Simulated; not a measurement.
# YbI2 (P-3m1): heat capacity C_V against temperature, fitted and tested on a withheld row

System: YbI2 (P-3m1), 1 Yb and 2 I in the cell. Cell as run: a = 4.417, b = 4.417, c = 7.105 Å, angles 90.0, 90.0, 120.0°, 3 atoms. From the study “YbI2 (P-3m1): from the cell to its phonons”.

Method: DFT PBEsol+U, scalar-relativistic, plane waves, PAW. Settings shared by all rows: cutoff 420 eV, 6×6×4 k-mesh, 3×3×2 q-mesh, fixed occupations, U eff Yb: 6.0 eV, Hubbard terms Yb f U_eff 6 eV. The program's warnings: phonon interpolation lacks quadrupole term. Without the field, the optical modes at Γ span 73 to 123 cm⁻¹. With the macroscopic field of the longitudinal modes the top of the zone-centre spectrum lies at 132 cm⁻¹, against 123 cm⁻¹ without it. Spin-orbit coupling is left out, which can matter for the heavy elements here. These are harmonic frequencies at zero temperature: anharmonic shifts, linewidths and thermal expansion are left out.

Harmonic thermodynamic functions per atom, from the density of states. Interpolated from a 3×3×2 q mesh.

Results; the value marked ? is withheld:

```csv
temperature (K),heat capacity C_V (J/mol-atom/K)
0,0.00
50,17.00
100,22.41
200,?
300,24.64
400,24.77
500,24.83
600,24.86
700,24.88
800,24.90
900,24.91
1000,24.91
```

Q: Fit the rows given and predict the heat capacity C_V at temperature = 200 K.

**Law.** At high temperature the harmonic heat capacity approaches 3R as C_V = 3R (1 − Θ²/20T² + b/T⁴), a parabola in 1/T², with Θ the second-moment Debye temperature. Only rows above 0.85 × 3R are used. In symbols, C_V = c0 + c1 w + c2 w², w = 10⁴/T², with heat capacity C_V in J/mol-atom/K.

**Fit.** Least squares on 9 rows gives c0 = 24.9389, c1 = -2.7175 and c2 = 0.18868.

```csv
temperature (K),w,computed,fit,computed − fit
100,1,22.41,22.410,0.000
300,0.11111,24.64,24.639,0.001
400,0.0625,24.77,24.770,0.000
500,0.04,24.83,24.831,-0.001
600,0.027778,24.86,24.864,-0.004
700,0.020408,24.88,24.884,-0.004
800,0.015625,24.90,24.896,0.004
900,0.012346,24.91,24.905,0.005
1000,0.01,24.91,24.912,-0.002
```

The intercept, 24.94, stands against 3R = 24.94 J/(mol K). From the linear term, Θ = √(−20 × 10⁴ c1 / c0) = 148 K.

**Prediction.** At temperature = 200 K, w = 0.25, so the law predicts 24.271 J/mol-atom/K. The computed value is 24.26 J/mol-atom/K, 0.011 below the prediction (under 0.1 % of it). The row lies between fitted rows, so this is an interpolation. The miss is 4.3 times the rms residual of the fit, 0.003.

The run (DFPT phonons, PBEsol+U, YbI2, 3 atoms, k-mesh 6×6×4, cutoff 420 eV, q-mesh 3×3×2) took 6.5 min on 4 threads of Arm Neoverse V1, shared host.

[Logs are printed without paths, hosts, clocks, repeated set-up lines and the standing remarks that a program may print on its own settings, such as how far it seeks lower states.]

[Hosts, paths, dates, database ids (printed as entryN), source tags and the programs' standing remarks are cut or masked in the printed files.]
